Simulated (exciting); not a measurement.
RbNO3, space group R3m, N K edge of atom 5, with 3 O at 1.27 Å (trigonal planar, site symmetry 3m); the tensor is averaged over the atoms equivalent by symmetry. Method: exciting, all-electron LAPW+lo, PBEsol, exchange and screened direct term (singlet BSE), 3×3×3 shifted k points, 38 conduction bands, |G+q| up to 3 bohr⁻¹, full RPA screening with nempty = 67, Lorentzian half width 0.45 eV.

```xyz
5
Lattice="2.8197 1.6280 3.4603 -2.8197 1.6280 3.4603 0.0000 -3.2559 3.4603" Properties=species:S:1:pos:R:3 pbc="T T T"
Rb    0.0000    0.0000    5.2432
O     0.0000   -1.9876    3.0996
O     1.7213    0.9938    3.0996
O    -1.7213    0.9938    3.0996
N     0.0000    0.0000   10.0305
```

Energy from the Kohn–Sham onset, core level to the lowest empty state found on the meshes used; scaled to the maximum of the polarisation mean:

```tsv
E (eV)	curve 1	curve 2
-10.5	0.00	0.03
-10.0	0.00	0.04
-9.5	0.00	0.05
-9.0	0.00	0.09
-8.5	0.00	0.16
-8.0	0.00	0.37
-7.5	0.01	1.07
-7.0	0.01	1.13
-6.5	0.01	0.39
-6.0	0.01	0.17
-5.5	0.01	0.09
-5.0	0.01	0.06
-4.5	0.01	0.04
-4.0	0.02	0.03
-3.5	0.02	0.02
-3.0	0.03	0.02
-2.5	0.04	0.01
-2.0	0.05	0.01
-1.5	0.07	0.01
-1.0	0.13	0.01
-0.5	0.25	0.01
0.0	0.63	0.01
0.5	1.47	0.01
1.0	0.76	0.01
1.5	0.34	0.01
2.0	0.24	0.01
2.5	0.24	0.02
3.0	0.24	0.01
3.5	0.18	0.01
4.0	0.14	0.01
4.5	0.10	0.01
5.0	0.08	0.01
5.5	0.07	0.01
6.0	0.05	0.02
6.5	0.04	0.02
7.0	0.03	0.03
7.5	0.02	0.04
8.0	0.02	0.04
8.5	0.02	0.04
9.0	0.02	0.04
9.5	0.01	0.04
10.0	0.02	0.04
10.5	0.02	0.04
11.0	0.02	0.04
11.5	0.02	0.04
12.0	0.02	0.03
12.5	0.02	0.03
13.0	0.03	0.04
13.5	0.03	0.04
14.0	0.02	0.03
14.5	0.02	0.04
15.0	0.02	0.03
15.5	0.01	0.03
16.0	0.01	0.03
16.5	0.01	0.03
17.0	0.01	0.03
17.5	0.02	0.03
18.0	0.02	0.03
18.5	0.02	0.03
19.0	0.02	0.03
19.5	0.03	0.04
20.0	0.03	0.04
20.5	0.03	0.04
21.0	0.03	0.03
21.5	0.02	0.03
22.0	0.02	0.04
```

**Question.** The curves are the diagonal elements of Im ε for ε ∥ c and ⊥ c. Which is which?

Curve 1: ε ⊥ c, maxima 0.5 eV (1.50). Curve 2: ε ∥ c, maxima -7.3 eV (1.43). In a planar site the low π* line needs ε normal to the plane, and the σ* lines need it in the plane.

Wall times in the study that this comes from, which may hold more runs than are used here (exciting, PBEsol, LAPW, RbNO3, 5 atoms, k-mesh 3×3×3), all on 4 MPI ranks of Intel Xeon at 2.50GHz (Skylake/Cascade Lake), shared host:

| run | empty bands | runs | wall time |
| --- | --- | --- | --- |
| SCF | – | 2 | 18 to 20 min each |
| core-level BSE | 38 | 1 | 38 min |

Each time is that of one step. Some steps read the files of earlier runs, which need not all be listed here.

[Banner, clock and machine lines of the logs are left out without a mark of their own.]

[Logs are printed without paths, hosts, clocks, repeated set-up lines and the standing remarks that a program may print on its own settings, such as how far it seeks lower states.]

[Hosts, paths, dates, database ids (printed as entryN), source tags and the programs' standing remarks are cut or masked in the printed files.]
